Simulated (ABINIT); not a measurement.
# Quasiparticle gap of Rb2Te (Fm-3m) in ABINIT, part 3 of 3

Aim: the G0W0 gap of Rb2Te (Fm-3m) on LDA, step by step.

ABINIT 10.8.3; LDA and many-body steps on it, plane waves. Known limits of the many-body steps: not at the basis limit; no spin-orbit coupling; coarse k mesh.

So far. Step 3 (Bands along the symmetry lines): The gap is 1.648 eV, as in the run before at this level. Step 4 (Empty states on the mesh, 2×2×2 mesh, 121 bands): On this mesh the gap is 1.648 eV.

**5. Screening, 2×2×2 mesh, 111 bands, screening to 87.1 eV**

The RPA dielectric matrix is built and inverted for each q.

This step: RPA screening on LDA, plane waves, norm-conserving pseudopotentials.

Contents of run.abi:

```
acell 3*1.0 Angstrom
rprim 
  0.000000000000 4.281104429000 4.281104429000
  4.281104429000 0.000000000000 4.281104429000
  4.281104429000 4.281104429000 -0.000000000000
ntypat 2
znucl 37 52
natom 3
typat 1 1 2
xred 
  0.250000000000 0.250000000000 0.250000000000
  0.750000000000 0.750000000000 0.750000000000
  0.000000000000 0.000000000000 0.000000000000
pp_dirpath "pseudos"
pseudos "Rb.upf, Te.upf"
ecut 39
ngkpt 2 2 2
nshiftk 1
shiftk 0 0 0
kptopt 1
chksymbreak 0
istwfk *1
occopt 1
irdwfk 1
optdriver 3
nband 111
ecuteps 3.2
inclvkb 2
awtr 1
symchi 1
indata_prefix "in"
outdata_prefix "out"
tmpdata_prefix "tmp"
```

The run is started by

```
> OMP_NUM_THREADS=1 mpirun -n 8 abinit run.abi > log
```

Numbers of over 12 decimals in the logs are rounded to 6 here.

Output:

```text
.Version 10.8.3 of ABINIT. v10.8.2 released Aug 2026.

 Symmetries : space group Fm -3 m (#225); Bravais cF (face-center cubic)
[... echo of the input left out ...]
== DATASET  1 ==================================================================
-   mpi_nproc: 8, omp_nthreads: 1 (-1 if OMP is not activated)

--- !DatasetInfo
iteration_state: {dtset: 1, }
dimensions: {natom: 3, nkpt: 3, mband: 111, nsppol: 1, nspinor: 1, nspden: 1, mpw: 12339, }
cutoff_energies: {ecut:  39.0, pawecutdg:  -1.0, }
electrons: {nelect:   4.20000000E+01, charge:   0.00000000E+00, occopt:   1.00000000E+00, tsmear:   1.00000000E-02, }

 SCREENING: Calculation of the susceptibility and dielectric matrices

 Based on a program developped by R.W. Godby, V. Olevano, G. Onida, and L. Reining.
 Incorporated in ABINIT by V. Olevano, G.-M. Rignanese, and M. Torrent.
.Using double precision arithmetic ; gwpc =  8

[... cell and pseudopotentials left out ...]
--------------------------------------------------------------------------------

 ==== K-mesh for the wavefunctions ====
 Number of points in the irreducible wedge :     3
[... list of points left out ...]
 Together with 48 symmetry operations and time-reversal symmetry
 yields     8 points in the full Brillouin Zone.

 ==== Q-mesh for the screening function ====
 Number of points in the irreducible wedge :     3
[... list of points left out ...]
 Together with 48 symmetry operations and time-reversal symmetry
 yields     8 points in the full Brillouin Zone.

 setmesh: FFT mesh size selected  =    45x   45x   45
          total number of points  =        91125

 vcoul_init : cutoff-mode = AUXILIARY_FUNCTION
 q-points for optical limit:   1
     1)      0.000010    0.000020    0.000030

- screening: taking advantage of time-reversal symmetry
- Maximum band index for partially occupied states nbvw = 21
- Remaining bands to be divided among processors   nbcw = 90
- Number of bands treated by each node ~11

 Number of electrons calculated from density =   42.0000; Expected =   42.0000
 average of density, n =  0.039660
 r_s =    1.8191
 omega_plasma =   19.2103 [eV]

 calculating chi0 at frequencies [eV] :
  1    0.000000E+00    0.000000E+00
  2    0.000000E+00    1.921026E+01

--------------------------------------------------------------------------------
  q-point number  1        q = ( 0.000000, 0.000000, 0.000000) [r.l.u.]
--------------------------------------------------------------------------------
[... chi0 elements left out ...]
 For q-point:  0.000010 0.000020 0.000030
  dielectric constant =   4.5635
  dielectric constant without local fields =   5.7145

  Average fulfillment of the sum rule on Im[epsilon] for q-point    1 :     50.15  [%]
[... wings left out ...]
  q-point number  2        q = ( 0.500000, 0.000000, 0.000000) [r.l.u.]
--------------------------------------------------------------------------------
[... chi0 elements left out ...]
  Average fulfillment of the sum rule on Im[epsilon] for q-point    2 :     55.38  [%]

 [... 1 further q-points ...]
```

Run time: 9.7 s. Hardware: 8 MPI ranks of Arm Neoverse V2, shared host; peak memory 2.5 GiB.

Numbers from this step:

```
ε∞ with local fields, on this mesh, along the program's q direction : 4.564
the same without local fields                                       : 5.715
plasma frequency                                                    : 19.21 eV
plane waves in the screening matrix                                 : 283
```

Local fields lower ε∞ by 20 %. On a Γ-centred mesh this coarse the value itself is usually too large, while a short band sum pulls it down.

**6. Self-energy, 2×2×2 mesh, 111 bands, screening to 87.1 eV**

The self-energy is evaluated for the states that the input lists, and the levels follow from it, in one-shot runs by the linearised quasiparticle equation.

This step: G0W0 on LDA, plane waves, norm-conserving pseudopotentials.

Changes to run.abi since step 5:

```diff
@@ -24,8 +24,17 @@
 irdwfk 1
-optdriver 3
+optdriver 4
 nband 111
+gwcalctyp 0
+ecutsigx 39
+symsigma 1
+nkptgw 2
+kptgw 
+  0.5000000000 0.5000000000 0.0000000000
+  0.0000000000 0.0000000000 0.0000000000
+bdgw 
+  20 23
+  19 24
 ecuteps 3.2
-inclvkb 2
-awtr 1
-symchi 1
+irdscr 1
+ppmodel 1
 indata_prefix "in"
```

Output:

```text
.Version 10.8.3 of ABINIT. v10.8.2 released Aug 2026.

 Symmetries : space group Fm -3 m (#225); Bravais cF (face-center cubic)
[... echo of the input left out ...]
== DATASET  1 ==================================================================
-   mpi_nproc: 8, omp_nthreads: 1 (-1 if OMP is not activated)

--- !DatasetInfo
iteration_state: {dtset: 1, }
dimensions: {natom: 3, nkpt: 3, mband: 111, nsppol: 1, nspinor: 1, nspden: 1, mpw: 12339, }
cutoff_energies: {ecut:  39.0, pawecutdg:  -1.0, }
electrons: {nelect:   4.20000000E+01, charge:   0.00000000E+00, occopt:   1.00000000E+00, tsmear:   1.00000000E-02, }

 SIGMA: Calculation of the GW corrections

 Based on a program developped by R.W. Godby, V. Olevano, G. Onida, and L. Reining.
 Incorporated in ABINIT by V. Olevano, G.-M. Rignanese, and M. Torrent.
.Using double precision arithmetic ; gwpc =  8

[... cell and pseudopotentials left out ...]
--------------------------------------------------------------------------------

 ==== K-mesh for the wavefunctions ====
 Number of points in the irreducible wedge :     3
[... list of points left out ...]
 Together with 48 symmetry operations and time-reversal symmetry
 yields     8 points in the full Brillouin Zone.

 ==== Q-mesh for screening function ====
 Number of points in the irreducible wedge :     3
[... list of points left out ...]
 Together with 48 symmetry operations and time-reversal symmetry
 yields     8 points in the full Brillouin Zone.

 vcoul_init : cutoff-mode = AUXILIARY_FUNCTION
 q-points for optical limit:   1
     1)      0.000010    0.000020    0.000030
 setmesh: FFT mesh size selected  =    72x   72x   72
          total number of points  =       373248

 Number of electrons calculated from density =   42.0000; Expected =   42.0000
 average of density, n =  0.039660
 r_s =    1.8191
 omega_plasma =   19.2103 [eV]

 === KS Band Gaps ===
  >>>> For spin  1
   Minimum direct gap =   1.8515 [eV], located at k-point      :   0.0000  0.0000  0.0000
   Fundamental gap    =   1.6480 [eV], Top of valence bands at :   0.5000  0.5000  0.0000
                                       Bottom of conduction at :   0.0000  0.0000  0.0000
 SIGMA fundamental parameters:
 PLASMON POLE MODEL  1
 number of plane-waves for SigmaX                12339
 number of plane-waves for SigmaC and W            283
 number of plane-waves for wavefunctions         12339
 number of bands                                   111
 number of independent spin polarizations            1
 number of spinorial components                      1
 number of k-points in IBZ                           3
 number of q-points in IBZ                           3
 number of symmetry operations                      48
 number of k-points in BZ                            8
 number of q-points in BZ                            8
 number of frequencies for dSigma/dE                 9
 frequency step for dSigma/dE [eV]                0.25
 number of omega for Sigma on real axis              0
 max omega for Sigma on real axis  [eV]           0.00
 zcut for avoiding poles [eV]                     0.10

 EPSILON^-1 parameters (SCR file):
 dimension of the eps^-1 matrix on file            283
 dimension of the eps^-1 matrix used               283
 number of plane-waves for wavefunctions         12339
 number of bands                                   111
 number of q-points in IBZ                           3
 number of frequencies                               2
 number of real frequencies                          1
 number of imag frequencies                          1

 matrix elements of self-energy operator (all in [eV])

 Perturbative Calculation

--- !SelfEnergy_ee
iteration_state: {dtset: 1, }
kpoint     : [   0.500,    0.500,    0.000, ]
spin       : 1
KS_gap     :    2.845
QP_gap     :    3.822
Delta_QP_KS:    0.977
data: !SigmaeeData |
     Band     E0 <VxcDFT>   SigX SigC(E0)      Z dSigC/dE  Sig(E)    E-E0       E
       20   0.338 -11.563 -13.529   1.505   0.792  -0.262 -11.928  -0.365  -0.027
       21   0.338 -11.563 -13.529   1.505   0.792  -0.262 -11.928  -0.365  -0.027
       22   3.183  -5.514  -2.124  -2.657   0.835  -0.198  -4.903   0.612   3.795
       23   4.109  -7.358  -3.084  -2.921   0.825  -0.212  -6.242   1.116   5.225

--- !SelfEnergy_ee
iteration_state: {dtset: 1, }
kpoint     : [   0.000,    0.000,    0.000, ]
spin       : 1
KS_gap     :    1.852
QP_gap     :    3.036
Delta_QP_KS:    1.185
data: !SigmaeeData |
     Band     E0 <VxcDFT>   SigX SigC(E0)      Z dSigC/dE  Sig(E)    E-E0       E
       19   0.135 -11.127 -13.066   1.469   0.792  -0.262 -11.499  -0.372  -0.237
       20   0.135 -11.127 -13.066   1.469   0.792  -0.262 -11.499  -0.372  -0.237
       21   0.135 -11.127 -13.066   1.469   0.792  -0.262 -11.499  -0.372  -0.237
       22   1.987  -6.487  -2.827  -2.684   0.833  -0.201  -5.674   0.813   2.799
       23   4.592  -7.471  -3.104  -2.902   0.825  -0.212  -6.262   1.209   5.800
       24   4.592  -7.471  -3.104  -2.902   0.825  -0.212  -6.262   1.209   5.800

== END DATASET(S) ==============================================================
================================================================================

 -outvars: echo values of variables after computation  --------
           etotal      0.0000000000E+00
            nband         111
             nkpt           3
          spgroup         225
 [... the other variables as echoed above ...]

 Calculation completed.
```

It took 5.8 s on 8 MPI ranks; peak memory 2.8 GiB; 46 s of CPU time.

This step gave:

- G0W0 gap on the points computed: 2.826 eV
- starting gap on the mesh: 1.648 eV
- k of the valence top: 0.5, 0.5, 0
- k of the conduction bottom: 0, 0, 0
- Z at the valence top: 0.792
- Z at the conduction bottom: 0.833
- least direct G0W0 gap on the computed points: 3.036 eV

The gap on the mesh goes from 1.65 eV to 2.83 eV, a correction of +1.18 eV.

Limits: finite bands, cutoff and mesh; no spin-orbit coupling; coarse k mesh. v1 is the top filled band, c1 the lowest empty one. Levels before and after the correction, in eV, zero at the valence-band top of each column:

|  | conduction bottom | valence top |
| --- | --- | --- |
| Kohn-Sham | 1.65 | 0.00 |
| G0W0 | 2.83 | 0.00 |

|  | level | energy (eV) |
| --- | --- | --- |
| Kohn-Sham | (0.5 0.5 0) v2-v1 | 0.000 |
| Kohn-Sham | (0.5 0.5 0) c1 | 2.845 |
| Kohn-Sham | (0.5 0.5 0) c2 | 3.770 |
| Kohn-Sham | Γ v3-v1 | -0.204 |
| Kohn-Sham | Γ c1 | 1.648 |
| Kohn-Sham | Γ c2-c3 | 4.253 |
| G0W0 | (0.5 0.5 0) v2-v1 | 0.000 |
| G0W0 | (0.5 0.5 0) c1 | 3.822 |
| G0W0 | (0.5 0.5 0) c2 | 5.252 |
| G0W0 | Γ v3-v1 | -0.210 |
| G0W0 | Γ c1 | 2.826 |
| G0W0 | Γ c2-c3 | 5.827 |

**7. Where the time went**

Times are wall times on 8 MPI ranks of Arm Neoverse V2, shared host, good to a factor of about two.

| step | time | share | memory (GiB) |
| --- | --- | --- | --- |
| ground state | 21 s | 14 % | 1.2 |
| bands along the symmetry lines | 63 s | 43 % | 1.0 |
| empty states on the mesh | 47 s | 32 % | 0.82 |
| screening | 9.7 s | 7 % | 2.5 |
| self-energy | 5.8 s | 4 % | 2.8 |

**8. Summary of results**

```yaml
lda_gap: 1.65 eV, indirect
g0w0_gap_on_the_mesh: 2.83 eV
gw_settings: 2×2×2 mesh, 111 bands, screening to 87.1 eV, Godby-Needs plasmon pole
known_limits: not at the basis limit; no spin-orbit coupling; coarse k mesh
```

In words: G0W0 moves the gap on the mesh from 1.65 eV to 2.83 eV (+1.18 eV), with Z of 0.79 and 0.83 at the edges. Local fields lower the RPA ε∞ on this mesh from 5.71 to 4.56; a Γ-centred mesh this coarse tends to raise both, most where the direct gap is narrow, while a short band sum lowers them. Only 2 of the mesh's irreducible points were corrected, so a valley elsewhere could overtake. Bands and cutoff are finite, so the gap is not at the basis limit. The miss can reach some tenths of an eV and take either sign; the mesh is an error of its own. In the G0W0 run levels were corrected at 2 k points alone, so a gap called «on the mesh» is the least over those, and an edge elsewhere would be missed. The 2×2×2 mesh is coarse for this cell, which bears on the long-range parts of exchange and screening. The many-body steps are scalar-relativistic: spin-orbit coupling is not in them.

[Paths, hosts, dates, memory and timing lines, banners, echoed tables and standing remarks are left out of the program output.]

[Logs are printed without paths, hosts, clocks, repeated set-up lines and the standing remarks that a program may print on its own settings, such as how far it seeks lower states.]

[Runs of the session that timed out or met a known fault of the program may be left out.]

[Hosts, paths, dates, database ids (printed as entryN), source tags and the programs' standing remarks are cut or masked in the printed files.]

[G0W0 gaps are taken among the corrected bands and points alone; a level outside them can change the order at an edge.]

[Where the unnamed code stands beside ABINIT at settings called matched, ABINIT's density can come from a denser mesh and the files from another edition; pairs whose starting gaps differed by over 0.03 eV were left out, so agreement reads better than it is.]
